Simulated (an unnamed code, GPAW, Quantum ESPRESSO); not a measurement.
# Bands by layer and vacuum level of monolayer VO2, part 2 of 7

How far below the vacuum do the levels of monolayer VO2 lie, and where along the normal do they sit?

unnamed code, Quantum ESPRESSO 7.5 and GPAW 26.7.0; DFT, PBEsol+U, plane-wave PAW, default files, scalar-relativistic (the session's first sound run).

So far. Step 2 (The crystal that the slab is cut from): This run is spin-polarised, with a net moment of 1.00 μB a cell.

## (3) Relaxation

System of this step: VO2. The cell holds 3 atoms: 2 O and 1 V. Its edges and angles: a = 2.943 Å, b = 2.943 Å, c = 16.932 Å, α = 90.0°, β = 90.0°, γ = 62.8°. It derives from VO2. How the cell was made: sheets cut from a layered crystal; 1 sheet. Regions: L1, 1 atom (1 O); L2, 1 atom (1 V); L3, 1 atom (1 O). Vacuum lies along c.

Levels and vacuum steps follow bond lengths, so the atoms are relaxed first. A dispersion term is on.

Input file input.yaml:

```yaml
crystal:
  lattice:
    - [2.943202433, 0.0, 0.0]
    - [1.344997885, 2.617903981, 0.0]
    - [0.0, 0.0, 16.9316665746]
  atoms:
    - { symbol: O, position: [0.367088742, 0.367088742, 0.557043014] }
    - { symbol: V, position: [0.690911298, 0.690911298, 0.5], spin: 2.0 }
    - { symbol: O, position: [0.014733855, 0.014733855, 0.442956986] }
magnetization:
  spin_polarized: true
kpoints:
  mp_grid: { grid: [8, 8, 1] }
scf:
  occupations: { method: fermi_dirac, width: 0.02 }
  n_extra_bands: 8
hamiltonian:
  xc: pbesol
  pseudopotentials: { kind: paw }
  dispersion: d3bj
  hubbard: [{ species: V, l: d, u_eff: 3.25 }]
output:
  forces: true
  write_potential: true
  volumetric_format: []
relax:
  f_tol: 0.03
  max_steps: 45
```

On the command line:

```sh
$ dft run input.yaml --threads 4 --pin off --max-ram 12288MiB --backend cpu --events-out ev --progress --plain --runs-dir out
```

Numbers of over 12 decimals in the logs are rounded to 6 here.

What it wrote:

```text
[...]
Crystal: 3 atoms, lattice volume = 130.459 Å³
Basis set: ecut = 420 eV, 2525 PW (Γ), exchange–correlation on 40×40×240 points (8 copies of the dense FFT grid, shifted against one another)
Bands: 21, of which v1, the nominal top of the filled ones, is band 13 counted from 1 (12 counted from 0)
Symmetry: 4 space group operations
[...]
k-points: 21 of 64
[...]
Starting moments: Σ|m| = 2 μB on 1 of 3 sites
[...]
SCF iter   1: F=—  HF=-4009.206932 eV  |F-HF|=—  |Δ(HF+E_count)|=         —  Δρ=7.10e-2 (↑7.10e-2 ↓5.18e-2)  dr2=1.90e1  dr2_m=5.87e-1  M=1.000 μB ∫|m|=1.245 μB  β_m=0.30  ethr=3.10e-3  ⟨swp⟩=8.0  Hψ=5149  notcnv=0
[...]
SCF iter  21: F=-4005.908916 eV  HF=-4005.908915 eV  |F-HF|=4.21e-7  |Δ(HF+E_count)|=   1.25e-5  Δρ=1.84e-5 (↑1.84e-5 ↓1.36e-5)  dr2=1.02e-7  dr2_m=2.37e-7  M=1.000 μB ∫|m|=1.247 μB  ethr=1.85e-9  ⟨swp⟩=8.6  Hψ=5740  notcnv=0
SCF 1 converged in 21 iterations: F = -4005.908916 eV  dr2 = 1.02e-7
[...]
relax step   1: F+E_penalty+E_count = -4005.90891573 eV  Δ(F+E_penalty+E_count) = +0.000e0 eV  max|allowed force component| = 7.786e-1 eV/Å  Δτ_max = 0.0000 Å  (21 SCF iters, dr2 threshold 2.25e-5 eV, accepted)
[...]
SCF iter   7: F=-4005.940329 eV  HF=-4005.940329 eV  |F-HF|=2.42e-7  |Δ(HF+E_count)|=   5.36e-5  Δρ=4.43e-5 (↑4.43e-5 ↓2.41e-5)  dr2=1.99e-6  dr2_m=5.30e-7  M=1.000 μB ∫|m|=1.235 μB  ethr=1.38e-8  ⟨swp⟩=9.8  Hψ=5915  notcnv=0
SCF 2 converged in 7 iterations: F = -4005.940329 eV  dr2 = 1.99e-6
relax step   2: F+E_penalty+E_count = -4005.94032916 eV  Δ(F+E_penalty+E_count) = -3.141e-2 eV  max|allowed force component| = 2.018e-1 eV/Å  Δτ_max = 0.0323 Å  (7 SCF iters, dr2 threshold 3.79e-5 eV, accepted)
SCF iter   1: F=—  HF=-4005.943046 eV  |F-HF|=—  |Δ(HF+E_count)|=         —  Δρ=5.02e-4 (↑4.80e-4 ↓5.02e-4)  dr2=1.34e-3  dr2_m=1.25e-5  M=1.000 μB ∫|m|=1.232 μB  β_m=0.30  ethr=5.45e-5  ⟨swp⟩=2.9  Hψ=2194  notcnv=0  defer=162
[...]
SCF iter   8: F=-4005.942576 eV  HF=-4005.942576 eV  |F-HF|=3.79e-9  |Δ(HF+E_count)|=   9.00e-7  Δρ=5.82e-6 (↑5.82e-6 ↓2.44e-6)  dr2=2.69e-8  dr2_m=1.57e-8  M=1.000 μB ∫|m|=1.232 μB  ethr=4.37e-10  ⟨swp⟩=8.4  Hψ=5437  notcnv=0
SCF 3 converged in 8 iterations: F = -4005.942576 eV  dr2 = 2.69e-8
relax step   3: F+E_penalty+E_count = -4005.94257581 eV  Δ(F+E_penalty+E_count) = -2.247e-3 eV  max|allowed force component| = 2.553e-3 eV/Å  Δτ_max = 0.0110 Å  (8 SCF iters, dr2 threshold 2.55e-6 eV, accepted)
[...]
SCF iter   4: F=-4005.942576 eV  HF=-4005.942576 eV  |F-HF|=4.22e-10  |Δ(HF+E_count)|=   1.60e-8  Δρ=5.40e-7 (↑5.40e-7 ↓4.93e-7)  dr2=1.41e-10  dr2_m=2.21e-10  M=1.000 μB ∫|m|=1.232 μB  ethr=4.01e-11  ⟨swp⟩=6.9  Hψ=4595  notcnv=0
SCF 4 converged in 4 iterations: F = -4005.942576 eV  dr2 = 1.41e-10
relax step   4: F+E_penalty+E_count = -4005.94257584 eV  Δ(F+E_penalty+E_count) = -3.360e-8 eV  max|allowed force component| = 2.496e-3 eV/Å  Δτ_max = 0.0000 Å  (4 SCF iters, accepted)
NSCF: frozen V_eff on 21 k-points
the band table was solved once a step of the walk had ended and its energy, with any forces and stress, was formed, with the checks that follow a solve (6453 applications of the Hamiltonian). They found nothing against the state; the energy, forces and stress were not computed again (output.eigenvalues in the input reference)
WARN: The output density's exchange-correlation potential varies sharply where the density is thin. Do not read a vacuum level from v_tot or v_xc, or from such a field of the output density. On a cell that repeats whose density bears no net charge and no dipole along the vacuum's axis use v_es (v_loc + v_h of the components); under efield.dipole_correction with no amplitude use v_es + v_field, which holds any externa [...]
SCF converged after 4 iterations
Magnetization: 1.0000 μB (13.0000 up, 12.0000 down)
Absolute magnetization: 1.2317 μB (∫|ρ↑−ρ↓|, with the PAW one-centre terms)
[...]
Per-site moments (μB) at R_I (Å): [(-0.051730, 0.772717), (0.835635, 0.772717), (-0.051730, 0.772717)]
Free energy (F): -4005.942576 eV
[...]
Internal energy: -4005.942576 eV  (E = F + TS)
E sigma→0 (E₀):  -4005.942576 eV
Fermi energy:    -3.007721 eV
[...]
--- Forces (eV/Å), atoms counted from 1 ---
  atom   1  O     -0.00139226    -0.00084996    -0.00249611
  atom   2  V     -0.00000000     0.00000000     0.00000000
  atom   3  O      0.00139226     0.00084996     0.00249611
  max |Σ_I F_I| component: 0.00e0 eV/Å
--- Band table (eV; the first three rows and the last of 42) ---
  k-point 0 ↑: bands = [... 9 lower, -4.9956, -4.6423, -4.5722, -4.3442, -2.5268, -1.2990, 1.4425, 1.4575, ... 4 higher]
  k-point 1 ↑: bands = [... 9 lower, -5.6378, -5.0950, -4.6926, -3.7330, -2.2569, -1.3288, 1.0034, 1.3600, ... 4 higher]
  k-point 2 ↑: bands = [... 9 lower, -6.8157, -5.7098, -4.3954, -3.5170, -1.9970, -1.4257, 0.3941, 1.2312, ... 4 higher]
  k-point 20 ↓: bands = [... 9 lower, -6.2283, -6.0824, -5.1252, -0.9348, -0.8854, -0.2930, 1.4644, 1.7699, ... 4 higher]
Occupation matrices written to <dir>
--- The result so far, ahead of a search for a lower minimum behind the relaxation; the run's own can be another ---
--- Relaxed structure (4 steps of the walk, 4 accepted, 0 SCFs on fresh bases) ---
  F+E_penalty+E_count = -4005.94257584 eV   max|allowed force component| = 2.496e-3 eV/Å
  atoms:
    - { symbol: O, position: [0.366419, 0.366419, 0.554490] }
    - { symbol: V, position: [0.690911, 0.690911, 0.500000] }
    - { symbol: O, position: [0.015404, 0.015404, 0.445510] }
--- Search for a lower minimum behind the relaxation: the rows below count on from the relaxation's ---
SCF iter   1: F=—  HF=-4009.184069 eV  |F-HF|=—  |Δ(HF+E_count)|=         —  Δρ=7.52e-2 (↑7.52e-2 ↓5.15e-2)  dr2=1.86e1  dr2_m=9.40e-1  M=1.000 μB ∫|m|=1.234 μB  β_m=0.30  ethr=3.10e-3  ⟨swp⟩=8.0  Hψ=5179  notcnv=0
[...]
SCF iter  15: F=—  HF=-4005.939290 eV  |F-HF|=—  |Δ(HF+E_count)|=   1.49e-3  Δρ=1.26e-3 (↑1.16e-3 ↓1.26e-3)  dr2=1.59e-5  dr2_m=1.75e-3  M=1.000 μB ∫|m|=1.310 μB  β_m=0.30  ethr=3.64e-9  ⟨swp⟩=3.8  Hψ=1748  notcnv=0  defer=155
[...]
spin-set hold released at iteration 15 (site moments' squared step at or under half its running peak, from the soft ceiling on): the magnetisation degrees of freedom join the quasi-Newton model from the next iteration; the mixer history was flushed
SCF iter  16: F=—  HF=-4005.940291 eV  |F-HF|=—  |Δ(HF+E_count)|=   1.00e-3  Δρ=1.16e-3 (↑1.16e-3 ↓9.83e-4)  dr2=4.60e-5  dr2_m=1.37e-3  M=1.000 μB ∫|m|=1.298 μB  β_m=0.52  ethr=3.64e-9  ⟨swp⟩=3.5  Hψ=1671  notcnv=0  defer=155
[...]
SCF iter  22: F=-4005.942576 eV  HF=-4005.942576 eV  |F-HF|=5.73e-9  |Δ(HF+E_count)|=   2.71e-8  Δρ=2.14e-6 (↑2.14e-6 ↓5.90e-7)  dr2=1.65e-9  dr2_m=1.76e-9  M=1.000 μB ∫|m|=1.232 μB  ethr=2.75e-11  ⟨swp⟩=1.0  Hψ=2334  notcnv=0
SCF 1 converged in 22 iterations: F = -4005.942576 eV  dr2 = 1.65e-9
Symmetry: 2 space group operations
k-points: 34 of 64
[...]
SCF iter   4: F=-4005.942576 eV  HF=-4005.942576 eV  |F-HF|=4.48e-9  |Δ(HF+E_count)|=   1.82e-6  Δρ=1.73e-6 (↑1.73e-6 ↓5.30e-7)  dr2=5.84e-9  dr2_m=8.63e-10  M=1.000 μB ∫|m|=1.232 μB  ethr=4.00e-10  ⟨swp⟩=1.0  Hψ=3128  notcnv=0
a single-point calculation of the run's input, under the relaxation's own `scf.mixing.negative_modes` where the relaxation goes by `scf.lower_state_search: light` itself or types `scf.max_iter`, was made at the relaxed geometry, from the atoms, in 26 SCF iterations in all. It converged +0.0 meV from the relaxation's final energy, with moments (-0.05, 0.84, -0.05 Bohr magnetons, atom by atom), which does not count as lower, and the relaxation's result stands. No further magnetic order was relaxed to its end, and one can end lower (see `relax.adjacent_minimum`).
SCF converged after 4 iterations
Magnetization: 1.0000 μB (13.0000 up, 12.0000 down)
Absolute magnetization: 1.2317 μB (∫|ρ↑−ρ↓|, with the PAW one-centre terms)
[...]
Per-site moments (μB) at R_I (Å): [(-0.051730, 0.772717), (0.835635, 0.772717), (-0.051730, 0.772717)]
Free energy (F): -4005.942576 eV
[...]
Internal energy: -4005.942576 eV  (E = F + TS)
E sigma→0 (E₀):  -4005.942576 eV
Fermi energy:    -3.007721 eV
[...]
--- Forces (eV/Å), atoms counted from 1 ---
  atom   1  O     -0.00139226    -0.00084996    -0.00249611
  atom   2  V     -0.00000000     0.00000000     0.00000000
  atom   3  O      0.00139226     0.00084996     0.00249611
  max |Σ_I F_I| component: 0.00e0 eV/Å
--- Band table (eV; the first three rows and the last of 42) ---
  k-point 0 ↑: bands = [... 9 lower, -4.9956, -4.6423, -4.5722, -4.3442, -2.5268, -1.2990, 1.4425, 1.4575, ... 4 higher]
  k-point 1 ↑: bands = [... 9 lower, -5.6378, -5.0950, -4.6926, -3.7330, -2.2569, -1.3288, 1.0034, 1.3600, ... 4 higher]
  k-point 2 ↑: bands = [... 9 lower, -6.8157, -5.7098, -4.3954, -3.5170, -1.9970, -1.4257, 0.3941, 1.2312, ... 4 higher]
  k-point 20 ↓: bands = [... 9 lower, -6.2283, -6.0824, -5.1252, -0.9348, -0.8854, -0.2930, 1.4644, 1.7699, ... 4 higher]
--- Relaxed structure (4 steps of the walk, 4 accepted, 0 SCFs on fresh bases) ---
  F+E_penalty+E_count = -4005.94257584 eV   max|allowed force component| = 2.496e-3 eV/Å
  atoms:
    - { symbol: O, position: [0.366419, 0.366419, 0.554490] }
    - { symbol: V, position: [0.690911, 0.690911, 0.500000] }
    - { symbol: O, position: [0.015404, 0.015404, 0.445510] }
```

Run time: 15 s. Hardware: 4 threads of AMD EPYC 9R14 (Zen 4), shared host; peak memory 0.79 GiB; 52 s of CPU time.

The steps of the relaxation:

```
step  energy less that of the first step (eV)  largest force component (eV/Å)
   1                                   0.0000                          0.7786
   2                                  -0.0314                          0.2018
   3                                  -0.0337                          0.0026
   4                                  -0.0337                          0.0025
   4                                  -0.0337                          0.0025
```

The atoms that moved most (Å):

| atom | dx | dy | dz | length |
| --- | --- | --- | --- | --- |
| O1 | -0.003 | -0.002 | -0.043 | 0.043 |
| O3 | 0.003 | 0.002 | 0.043 | 0.043 |

The relaxed structure:

```xyz
3
Lattice="2.9432 0.0000 0.0000 1.3450 2.6179 0.0000 0.0000 0.0000 16.9317" Properties=species:S:1:pos:R:3
O     1.5713    0.9592    9.3884
V     2.9628    1.8087    8.4658
O     0.0661    0.0403    7.5432
```

Numbers from this step:

```
free energy                                                         : -4005.9426 eV
Fermi energy                                                        : -3.008 eV
magnetization                                                       : 1 μB
absolute magnetization                                              : 1.232 μB
site moments                                                        : -0.05173, 0.8356, -0.05173 μB
gap on the k-mesh                                                   : 0.9901 eV
ionisation potential, upper face                                    : 7.460 eV
upper vacuum level less the lowest empty level (Kohn–Sham affinity) : 6.469 eV
ionisation potential, lower face                                    : 7.460 eV
```

The relaxation ends 11 meV an atom lower, with a largest force component of 0.0025 eV/Å.

## (4) Layer-resolved bands, DOS and potential

The main run: bands along the zone's path, the projected DOS and the planar potential.

Input file input.yaml:

```yaml
crystal:
  lattice:
    - [2.9432024332, -1.0e-10, 0.0]
    - [1.344997885, 2.6179039807, 0.0]
    - [0.0, 0.0, 16.9316665746]
  atoms:
    - { symbol: O, position: [0.366418986, 0.366418986, 0.5544900871] }
    - { symbol: V, position: [0.6909112983, 0.6909112983, 0.5], spin: 2.0 }
    - { symbol: O, position: [0.0154036107, 0.0154036107, 0.4455099129] }
magnetization:
  spin_polarized: true
kpoints:
  mp_grid: { grid: [10, 10, 1] }
scf:
  occupations: { method: fermi_dirac, width: 0.02 }
  n_extra_bands: 8
hamiltonian:
  xc: pbesol
  pseudopotentials: { kind: paw }
  hubbard: [{ species: V, l: d, u_eff: 3.25 }]
output:
  forces: true
  write_potential: true
  volumetric_format: []
  efg: { contact_densities: true }
  dos:
    projected: true
    de: 0.05
    e_range: [-30, 12]
    method: { smearing: { sigma: 0.12, scheme: gaussian } }
  eigenstates:
    kpoints:
      - [0.5, 0.0, 0.0]
      - [0.45833333, 0.0, 0.0]
      - [0.41666667, 0.0, 0.0]
      - [0.375, 0.0, 0.0]
      - [0.33333333, 0.0, 0.0]
      - [0.29166667, 0.0, 0.0]
      # [... 40 more points ...]
      - [0.04545455, -0.04545455, 0.0]
      - [0.02272727, -0.02272727, 0.0]
    e_range: [-8.0, 6.0]
    unfold:
      supercell_matrix: [[1, 0, 0], [0, 1, 0], [0, 0, 1]]
      layers:
        axis: 3
        edges: [0.209266, 0.41598, 0.464563, 0.535437, 0.58402, 0.790734]
```

What it wrote:

```text
[...]
Crystal: 3 atoms, lattice volume = 130.459 Å³
Basis set: ecut = 420 eV, 2525 PW (Γ), exchange–correlation on 40×40×240 points (8 copies of the dense FFT grid, shifted against one another)
Bands: 21, of which v1, the nominal top of the filled ones, is band 13 counted from 1 (12 counted from 0)
Symmetry: 4 space group operations
[...]
k-points: 31 of 100
[...]
Starting moments: Σ|m| = 2 μB on 1 of 3 sites
[...]
SCF iter   1: F=—  HF=-4008.921723 eV  |F-HF|=—  |Δ(HF+E_count)|=         —  Δρ=7.53e-2 (↑7.53e-2 ↓5.15e-2)  dr2=1.86e1  dr2_m=9.41e-1  M=1.000 μB ∫|m|=1.232 μB  β_m=0.30  ethr=3.10e-3  ⟨swp⟩=8.0  Hψ=7630  notcnv=0
[...]
SCF iter  23: F=-4005.677185 eV  HF=-4005.677185 eV  |F-HF|=2.36e-8  |Δ(HF+E_count)|=   4.19e-7  Δρ=2.67e-6 (↑2.67e-6 ↓2.55e-6)  dr2=3.21e-8  dr2_m=1.09e-9  M=1.000 μB ∫|m|=1.232 μB  ethr=2.54e-10  ⟨swp⟩=11.2  Hψ=8942  notcnv=0
SCF 1 converged in 23 iterations: F = -4005.677185 eV  dr2 = 3.21e-8
[...]
Symmetry: 2 space group operations
k-points: 52 of 100
[...]
SCF iter   4: F=-4005.677185 eV  HF=-4005.677185 eV  |F-HF|=2.24e-9  |Δ(HF+E_count)|=   1.83e-6  Δρ=9.65e-7 (↑7.65e-7 ↓9.65e-7)  dr2=2.91e-9  dr2_m=2.01e-10  M=1.000 μB ∫|m|=1.232 μB  ethr=4.00e-10  ⟨swp⟩=1.0  Hψ=4784  notcnv=0
[...]
SCF converged after 23 iterations
Magnetization: 1.0000 μB (13.0000 up, 12.0000 down)
Absolute magnetization: 1.2322 μB (∫|ρ↑−ρ↓|, with the PAW one-centre terms)
[...]
Per-site moments (μB) at R_I (Å): [(-0.051838, 0.772717), (0.835777, 0.772717), (-0.051838, 0.772717)]
Free energy (F): -4005.677185 eV
[...]
Internal energy: -4005.677185 eV  (E = F + TS)
E sigma→0 (E₀):  -4005.677185 eV
Fermi energy:    -3.001458 eV
[...]
--- Forces (eV/Å), atoms counted from 1 ---
  atom   1  O     -0.00122990    -0.00075084     0.00455887
  atom   2  V     -0.00000000     0.00000000     0.00000000
  atom   3  O      0.00122990     0.00075084    -0.00455887
  max |Σ_I F_I| component: 0.00e0 eV/Å
--- PAW observables at the nuclei: V_zz in 10²¹ V/m², potentials from the cell's mean, atoms counted from 1 ---
  atom   1  O  V_zz =    -1.664330   η = 0.9227   by run symmetry: allowed
            electrostatic potential = -611.093509 V   contact ρ = 2144.702669 e/Å³   contact ρ_s (e/Å³): all electrons -0.071488, valence -0.167358
  atom   2  V  V_zz =    +3.371508   η = 0.0717   by run symmetry: allowed
[...]
atom   3  O  V_zz =    -1.664330   η = 0.9227   by run symmetry: allowed
[...]
--- Band table (eV; the first three rows and the last of 62) ---
  k-point 0 ↑: bands = [... 9 lower, -4.9958, -4.6425, -4.5724, -4.3444, -2.5275, -1.2989, 1.4426, 1.4575, ... 4 higher]
  k-point 1 ↑: bands = [... 9 lower, -5.3888, -4.9493, -4.7783, -3.8468, -2.3303, -1.3181, 1.1464, 1.3886, ... 4 higher]
  k-point 2 ↑: bands = [... 9 lower, -6.4072, -5.5034, -4.4543, -3.5240, -2.0767, -1.3755, 0.5787, 1.2711, ... 4 higher]
  k-point 30 ↓: bands = [... 9 lower, -6.2288, -6.0826, -5.1255, -0.9345, -0.8852, -0.2927, 1.4646, 1.7701, ... 4 higher]
Occupation matrices written to <dir>
```

It took 12 s on 4 threads; peak memory 0.96 GiB; 44 s of CPU time.

This step gave:

* free energy: -4005.6772 eV
* Fermi energy: -3.001 eV
* magnetization: 1.0000 μB
* site moments: -0.05184, 0.8358, -0.05184 μB
* gap on the k-mesh: 0.9845 eV
* zero of energy: valence-band maximum
* share of occupied states in no projected shell: 0.006 of the occupied states in the window
* ionisation potential, upper face: 7.455 eV
* upper vacuum level less the lowest empty level (Kohn–Sham affinity): 6.470 eV
* ionisation potential, lower face: 7.455 eV

A(k,E), total, spin up over k along the path and E. Zero: valence-band maximum.

Ten even steps from '_' (0.03 eV⁻¹) to '@' (3.90 eV⁻¹), each cell a mean:
```
----------++******++----------------::__________..::--++****
----::..--::______::--::..::--------++**##******==----::____
__..::::..____________::--::________________....::..________
____________________________________________________________
__________........::::::..________________......________....
========----::::::::--++**##**++++++******++==++****++--::::
------------..__..--::______..::::::..____..........----::__
____________::--::______________________________________::--
______....__________________________________________________
__..----::--::__..------------::::::::..________::------::__
----::----::--##==::::::..____......::----::::++++==--::--##
==--::____==@@%%@@**--..::--------::..____::==::______==%%%%
....__..--==::__..==--::____........--====--..____..----::__
++==--::..::______..--::----------::--++++**++----::..::____
::--::..::__________..----==++++++##**--::::--==::..--______
....::::________________::--++####==--::____....--::________
******++::__________::++**++--....::--======------==::______
____..==**##******##**::..____________..--====++****####****
__::------==++++====----::____________..------::....::--++++
--::____________________..--::____..--::____________________
____________________________..----::________________________
____________________________________________________________
```
Columns: k along the path (Å⁻¹) from 0 to 4.50 (not evenly spaced); rows upwards: E (eV) from -7.19 to 4.98.

A(k,E), total, spin dn over k along the path and E. Zero: valence-band maximum.

Values in eV⁻¹, 12 rows by 16 columns, each cell a mean:
```
0.99 1.18 1.45 0.76 0.55 0.85 1.20 1.01 0.81 1.01 1.61 1.47 1.20 1.42 1.50 0.70
1.00 0.91 0.50 0.45 0.58 0.94 1.21 1.06 0.94 0.98 1.04 1.18 1.13 0.71 0.31 0.43
1.70 1.64 1.61 1.16 1.21 1.70 1.59 1.72 1.82 1.77 1.71 1.58 1.64 1.74 1.61 1.08
0.10 0.11 0.20 0.70 0.65 0.12 0.07 0.07 0.09 0.08 0.08 0.08 0.07 0.09 0.24 0.80
0.04 0.05 0.06 0.07 0.07 0.05 0.05 0.04 0.04 0.04 0.04 0.04 0.04 0.05 0.06 0.07
0.11 0.56 0.64 0.39 0.37 0.53 0.71 0.14 0.08 0.07 0.06 0.07 0.39 0.84 0.58 0.47
1.06 0.94 1.38 2.37 2.39 1.58 0.46 0.91 0.96 0.96 0.93 0.98 0.65 0.43 1.78 2.30
1.70 1.31 0.81 0.12 0.11 0.74 1.57 1.80 1.84 2.06 1.89 1.79 1.77 1.56 0.50 0.10
1.70 1.36 0.88 0.31 0.32 0.96 1.68 1.72 1.81 1.49 1.08 0.93 1.02 0.98 0.66 0.26
0.32 1.28 1.88 2.41 2.40 1.81 1.23 0.82 0.20 0.46 1.63 1.87 1.81 1.81 2.08 2.48
0.83 0.27 0.11 0.11 0.11 0.10 0.08 0.35 0.83 0.70 0.15 0.09 0.09 0.10 0.11 0.12
0.04 0.03 0.03 0.03 0.03 0.03 0.02 0.03 0.04 0.03 0.03 0.03 0.03 0.03 0.03 0.03
```
Columns: k along the path (Å⁻¹) from 0 to 4.50 (not evenly spaced); rows upwards: E (eV) from -7.19 to 4.98.

[end of part 2 of 7]

[Logs are printed without paths, hosts, clocks, repeated set-up lines and the standing remarks that a program may print on its own settings, such as how far it seeks lower states.]

[Hosts, paths, dates, database ids (printed as entryN), source tags and the programs' standing remarks are cut or masked in the printed files.]

[Maps of the electrostatic potential energy from the unnamed code leave out the sawtooth potential of an applied field or a dipole correction, so their vacuum need not be flat; work functions include it.]
